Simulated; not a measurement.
# The vacancy V_H (site 1) in BeH2 (Ibam) at charge +1, part 2 of 2

How does the lattice of BeH2 (Ibam) respond to V_H (site 1) at charge +1, and which states lie at the filling edge? The model is a cell of 72 host atoms with 1 H taken out.

Plane-wave PAW DFT, PBEsol; relaxation and single points of a defect supercell at fixed charge in a uniform background.

So far: The structure; Relaxing the atoms, PBEsol.

## (3) Single point on the relaxed structure

Level of this step: plane-wave PAW DFT, PBEsol; single point of a charged defect supercell on the structure relaxed with PBEsol.

The relaxed structure is kept and the sampling changed to a 2×2×2 shifted mesh. This run also reports how far each state near the gap is spread.

The sampling is now a 2×2×2 shifted mesh.

qp1.point/input.yaml reads:

```yaml
crystal:
  checkpoint: "../qp1.relax.run"
  host: checkpoint
total_charge: 1
basis:
  ecutwfc: 420
  xc_grid: 2
hamiltonian:
  xc: pbesol
kpoints:
  mp_grid: { grid: [2, 2, 2], shift: [0.5, 0.5, 0.5] }
scf:
  occupations: { method: fermi_dirac, width: 0.01 }
  max_iter: 100
output:
  forces: true
  eigenvalues: true
  charged_corrections:
    epsilon: [3.63, 3.74, 3.59]
    static_epsilon: [4.37, 5.16, 5.26]
    defect_position: [0.751455, 0.40254, 0.338096]
  eigenstates: { localisation: true }
  populations: true
  band_densities: [{ bands: [v1, v1] }, { bands: [c1, c1] }]
  write_density: true
  write_potential: true
  volumetric_format: npy
checkpoint:
  read: "../qp1.relax.run"
  write: "../qp1.point.run"
  compress: false
  write_wavefunctions: false
  write_every: 100000
```

Started as:

```sh
dft run input.yaml --threads 4 --pin off --max-ram 7536MiB --backend cpu --events-out ev --progress --plain --runs-dir out
```

Numbers of over 12 decimals in the logs are rounded to 6 here.

The log of the run:

```text
[...]
crystal.checkpoint: the structure is that of <dir>, a `relax` run, at its step 10: its result, under pbesol at a charge of 1 e; 71 atoms read, 0 with a starting moment; crystal.structure_sha256 for this input is
[...]
Crystal: 71 atoms, lattice volume = 527.207 Å³
Basis set: ecut = 420 eV, 10305 PW (Γ), exchange–correlation on 160×120×144 points (8 copies of the dense FFT grid, shifted against one another)
Bands: 118, of which v1, the nominal top of the filled ones, is band 47 counted from 1 (46 counted from 0)
Symmetry: 1 space group operations
[...]
k-points: 4 of 8 (time reversal used)
[...]
iter 1 solved again at ethr=1.41e-6 eV; its pass at ethr=3.10e-3 eV (dr2=1.32e-3 eV) is discarded
[...]
SCF iter   5: F=-2907.268589 eV  HF=-2907.268589 eV  |F-HF|=1.07e-8  |Δ(HF+E_count)|=   2.23e-7  Δρ=1.09e-6  dr2=9.44e-9  ethr=1.06e-10  ⟨swp⟩=10.8  Hψ=2247  notcnv=0
SCF 1 converged in 5 iterations: F = -2907.268589 eV  dr2 = 9.44e-9
[...]
SCF converged after 5 iterations
Free energy (F): -2907.268589 eV
[...]
Internal energy: -2907.268589 eV  (E = F + TS)
E sigma→0 (E₀):  -2907.268589 eV
Fermi energy:    1.265238 eV
[...]
--- Forces (eV/Å), atoms counted from 1 ---
  atom   1  Be     0.00396340     0.02078487     0.01854112
  atom   2  Be    -0.00581473     0.02950913     0.00919069
  [... 1 atom left out ...]
  atom   4  Be    -0.02097868     0.00794556    -0.00383491
  [... 7 atoms left out ...]
  atom  12  Be     0.01857622    -0.00985880    -0.00097765
  [... 19 atoms left out ...]
  atom  32  H      0.00308045     0.00539663    -0.00282847
  [... 6 atoms left out ...]
  atom  39  H     -0.00741084    -0.00133156    -0.01898116
  [... 6 atoms left out ...]
  atom  46  H      0.01342562     0.03669412     0.00449962
  [... 1 atom left out ...]
  atom  48  H     -0.00003556     0.02156063     0.01177662
  [... 3 atoms left out ...]
  atom  52  H     -0.00304207     0.00696430     0.00136677
  [... 7 atoms left out ...]
  atom  60  H     -0.02761073    -0.00348740     0.00767810
  [... 7 atoms left out ...]
  atom  68  H      0.01846061    -0.01469093    -0.01581940
  [... 1 atom left out ...]
  atom  70  H      0.00811822    -0.01281808    -0.00552811
  [... 1 atom left out ...]
  max |Σ_I F_I| component: 3.41e-5 eV/Å
[...]
F Makov-Payne    = n/a  (the rows are of the electrons' constant alone; dft place-levels tells what screens the charge)
[...]
--- Band table (eV) ---
[...]
[... further k-points left out ...]
--- Löwdin populations: 71 sites ---
  site symbol       q [e]
     0     Be      0.5765
     1     Be      0.5804
  [... 1 atom left out ...]
     3     Be      0.5725
  [... 7 atoms left out ...]
    11     Be      0.5804
  [... 19 atoms left out ...]
    31      H      1.5360
  [... 6 atoms left out ...]
    38      H      1.5478
  [... 6 atoms left out ...]
    45      H      1.5697
  [... 1 atom left out ...]
    47      H      1.5503
  [... 3 atoms left out ...]
    51      H      1.5882
  [... 7 atoms left out ...]
    59      H      1.6083
  [... 7 atoms left out ...]
    67      H      1.5821
  [... 1 atom left out ...]
    69      H      1.5685
  [... 1 atom left out ...]
  spilling = 0.063819 (of n_electrons = 94.000000)
--- Band densities, each state counted as filled ---
  window                                       electrons  max residual (eV)  cut levels
  bands: [v1, v1]                               2.000000             3.4e-9           0
  bands: [c1, c1]                               2.000000             3.4e-4           0
```

Elapsed: 10 s, on 4 threads of Intel Xeon 6975P-C (Granite Rapids), shared host; peak memory 1.5 GiB.

Reading the cycles: dr2 is the Hartree energy of the density residual (eV), the measure of convergence; HF is the Harris–Foulkes estimate of the energy, which meets the free energy F at convergence.

Under PBEsol at a 2×2×2 shifted mesh the largest force component on this structure is 0.08 eV/Å.

States next to the filling edge at the first k-point, on the run's own zero (eigenstates.tsv). The participation number counts the atoms that a state is spread over, of 71; bands count from 0.

```tsv
spin	band	energy (eV)	occupation	participation	largest share on	share
both	41	-1.641	2.00	42.2	H38	0.06
both	42	-1.599	2.00	44.9	H55	0.05
both	43	-1.552	2.00	37.9	H59	0.06
both	44	-1.489	2.00	47.4	H69	0.06
both	45	-1.353	2.00	47.1	H53	0.05
both	46	-1.208	2.00	49.9	H33	0.04
both	47	3.709	0.00	22.0	Be12	0.15
both	48	4.163	0.00	31.2	Be4	0.08
both	49	4.391	0.00	45.2	H49	0.06
both	50	4.718	0.00	57.0	H48	0.03
both	51	4.757	0.00	59.7	H50	0.03
```

Under PBEsol at the first k-point of a 2×2×2 shifted mesh, the highest filled state is spread over 50 of 71 atoms, and the lowest empty one, 4.92 eV above it, is spread over 22 of 71 atoms.

Löwdin populations of the atoms near the centre, and their excess over far atoms of the same element, which can also hold differences between inequivalent host sites (the log counts sites from 0):

```tsv
atom	distance from the centre (Å)	electrons	excess
H32	2.17	1.536	-0.042
Be4	2.28	0.572	-0.006
H48	2.30	1.550	-0.027
Be12	2.32	0.580	0.002
H52	2.32	1.588	0.011
H68	2.37	1.582	0.005
H39	2.39	1.548	-0.030
H46	2.44	1.570	-0.008
```

Smooth density of the highest filled band in the bc plane at fractional x = 0.751, through the centre, with atoms of Be and H within 0.45 Å of it.

Ten steps, logarithmic in the rise over the least value, from '_' (0.000 Å⁻³) to '@' (0.060 Å⁻³), each cell a mean:
```
____..==**%%%%##==::____________::==++++--..____
....::==**%%%%##++::____________..--++++--..__..
--==----++####**==..____..........::----::__..::
++**++====++++==::____..::::::..........____..--
++****++==----::..__..::------..____________::--
==++++==--::......::--------::..________....::--
==----::........::==++++==--..__________..::--==
--::____..::------==++++==::____..........::====
::..__..--++++====--====--::__::--==--::..::----
..__..--++####**==::::::::....==**##**==::......
__..::--++####**==::....____::==##%%%%++--..____
..::--==++****++--..________::==**####++--..____
..::====--------::..________..--==++++==----::..
::::====--........__________..::----====++**++==
--::--==--..__________________....::--++##%%%%**
==::::::::..__________________......::++##@@@@##
==------::..________________________..--++##%%**
==++**++==::..__________........______..--======
==##%%%%**==::..______..::====--::..______....::
==##@@@@##**==::..____::==**##**==::__________..
--**%%%%##**++--::..__::==**##**++::..________..
..--++******==::....__..::==++++==::..__________
__..::--==++++==::..____..::::--::::::::..______
____..--++####**==..____________..--==--::______
```
Columns run along b (8.5 Å), rows up along c (9.6 Å). Atoms in or near the plane, at fractional coordinates: Be at (0.12, 0.44), Be at (0.28, 0.11), H at (0.59, 0.15), H at (0.10, 0.17), H at (0.28, 0.97), H at (0.81, 0.97), H at (0.23, 0.53), H at (0.71, 0.54), H at (0.91, 0.35).

Smooth density of the lowest empty band in the bc plane at fractional x = 0.751, through the centre, with atoms of Be and H within 0.45 Å of it.

Ten steps, logarithmic in the rise over the least value, from '_' (0.00 Å⁻³) to '@' (0.14 Å⁻³), each cell a mean:
```
________..::::..______________....::::..________
______..::==--::______________....::::::________
______..------::..__________............________
..____..::----::..__________....................
..______..::::....__________....______....::::::
..............________________________....::::::
..::::::....__________....______________......__
--======--..__________..______________________..
++****++==::__........______________________::==
##%%%%##++::..----::::..________________..::==**
%%@@@@%%**..--======--....____________..::--++##
%%@@@@%%==--++++++==--::..__________....::--++##
%%@@@@****##****++++==--::..____________..--++**
####**==##%%####**++==--::....____..........--++
==++----**######**++==----::..____..::------::--
::::..::++**##****++====--::..____..::--==++==..
______::==++******++++==----..______..----==--..
______..--==++++++++++++==--::______..::::::::__
__....__..--==++++++++++====::____....::::....__
..::==--__::======++++++====::__..::::::::..____
..::----::..::------------::....------::::..____
__..::::::....::::........____::======::..______
____..........______________..::------....______
______________________________....::....________
```
Columns run along b (8.5 Å), rows up along c (9.6 Å). Atoms in or near the plane, at fractional coordinates: Be at (0.12, 0.44), Be at (0.28, 0.11), H at (0.59, 0.15), H at (0.10, 0.17), H at (0.28, 0.97), H at (0.81, 0.97), H at (0.23, 0.53), H at (0.71, 0.54), H at (0.91, 0.35).

Electrostatic potential energy in the bc plane at fractional x = 0.751, through the centre, with atoms of Be and H within 0.45 Å of it. With pseudopotentials it is smooth inside the atoms' cores, unlike the true potential.

Values in eV, 13 rows by 16 columns, each cell a mean:
```
  5   4   2  -5  -8   3   5   6   6   5   4   0 -12  -1   5   5
  3   2   0  -2   0   4   5   5   5   5   5   4   1   3   5   4
 -2  -2   1   2   3   4   2   2   3   3   5   6   6   6   5   3
  2   1   3   4   3   2  -2  -4   1   4   6   6   6   6   5   3
  4   4   4   2   0   0   1   0   2   5   5   4   5   5   5   4
  2  -1  -2  -6 -12   0   3   5   5   5   3 -15  -6   4   5   4
  0 -15 -23 -13   0   4   5   6   6   5   4  -2  -5  -1   3   4
  2  -5 -14  -9   1   5   6   6   6   6   4   1  -4  -3  -3   2
 -2  -1   2   3   4   5   6   6   6   6   6   5   4   0 -18  -8
 -2  -2   2   4   5   5   5   5   5   5   6   6   6   5   4   2
  2 -17 -11  -2  -2   2   4   3   1 -14  -4   3   4   5   6   5
  5   1  -3 -19 -23 -10   2   3   2  -6  -6  -8  -5   2   5   6
  6   5   3  -8 -15  -6   3   5   5   4  -1 -13 -12   0   4   6
```
Columns run along b (8.5 Å; values clipped at the 3rd and 97th percentile), rows up along c (9.6 Å). Atoms in or near the plane, at fractional coordinates: Be at (0.12, 0.44), Be at (0.28, 0.11), H at (0.59, 0.15), H at (0.10, 0.17), H at (0.28, 0.97), H at (0.81, 0.97), H at (0.23, 0.53), H at (0.71, 0.54), H at (0.91, 0.35).

From the caveats of place-levels on the PBEsol run of this state at a 2×2×2 shifted mesh, each cut to its opening words:

- charge +1: it parts from the run at its places by a charge that spreads by about 1.9 Å along one vector (1.1 Å or more is wide), by its potential at epsilon [3.63, 3.74, [...]
- charge +1: its alignment with the host at atomic sites is doubtful: the mean over the far sites moves by +0.3126 eV from their farther parts to their nearer, more than [...]
- charge +1: its alignment with the host at atomic sites is doubtful: the bonds of the host's hydrogens, which are not read, differ in the charged cell from the host's by [...]
- charge +1: the far atoms show a dipole or second moment of the defect's charge, for which the correction takes or leaves out 0.627 eV: further moments aren't read, and [...]
- charge +1: its sublattices stand up to 0.0783 Å off the host's, which by the two runs' forces adds about -0.01 eV to its energy against the host's, and moves the band [...]
- charge +1: its displacements don't fall off away from the defect: farther atoms stand 0.048 Å off the host's places

## (4) Results

```json
{
  "charge": "+1",
  "total moment": "none, the run has no spin polarisation",
  "energy gained in the first finished relaxation of this state as set up": "2.58 eV, from the randomly displaced start",
  "largest displacement from the ideal sites": "0.90 Å",
  "atoms nearest to the centre": "H 2.17, Be 2.28, H 2.30, Be 2.32, H 2.32, H 2.37, H 2.39 Å",
  "highest filled state at the first k-point": "spread over 50 of 71 atoms",
  "lowest empty state at the first k-point": "4.92 eV above it, spread over 22 of 71 atoms"
}
```

**Reading.** At charge +1 the cell relaxes by 2.58 eV from its start (a figure that depends in part on that start) in its first finished relaxation; after the last one (PBEsol) atoms stand up to 0.90 Å from the ideal sites; at the first k-point the highest filled state is spread over 50 of 71 atoms and the lowest empty one lies 4.92 eV above it. place-levels (PBEsol) holds charge +1 at 0 μB, and puts (+1/0) at 3.22 eV above the valence top, with a gap of 4.83 eV. The energy fell by 2.580 eV from the randomly displaced start; against the sites as typed, Be12 ends farthest off, by 0.90 Å, once the mean shift is taken out. Against a neutral run at the same places, place-levels reads the difference in charge as wide (1.92 Å where it is widest against the cell, wide from 1.13 Å); the carrier so read can be that of either run. What this leaves open: the images are only 8.0 Å apart; PBEsol makes the gap too small and tends to spread out bound carriers.

[Logs are printed without paths, hosts, clocks, repeated set-up lines and the standing remarks that a program may print on its own settings, such as how far it seeks lower states.]

[Hosts, paths, dates, database ids (printed as entryN), source tags and the programs' standing remarks are cut or masked in the printed files.]

[A defect's name tells the site on which it was built; relaxed atoms can leave that site.]

[For some hosts the program warned that the k-mesh of the response run may be too coarse for force constants and the static dielectric constant; such warnings are not shown here.]
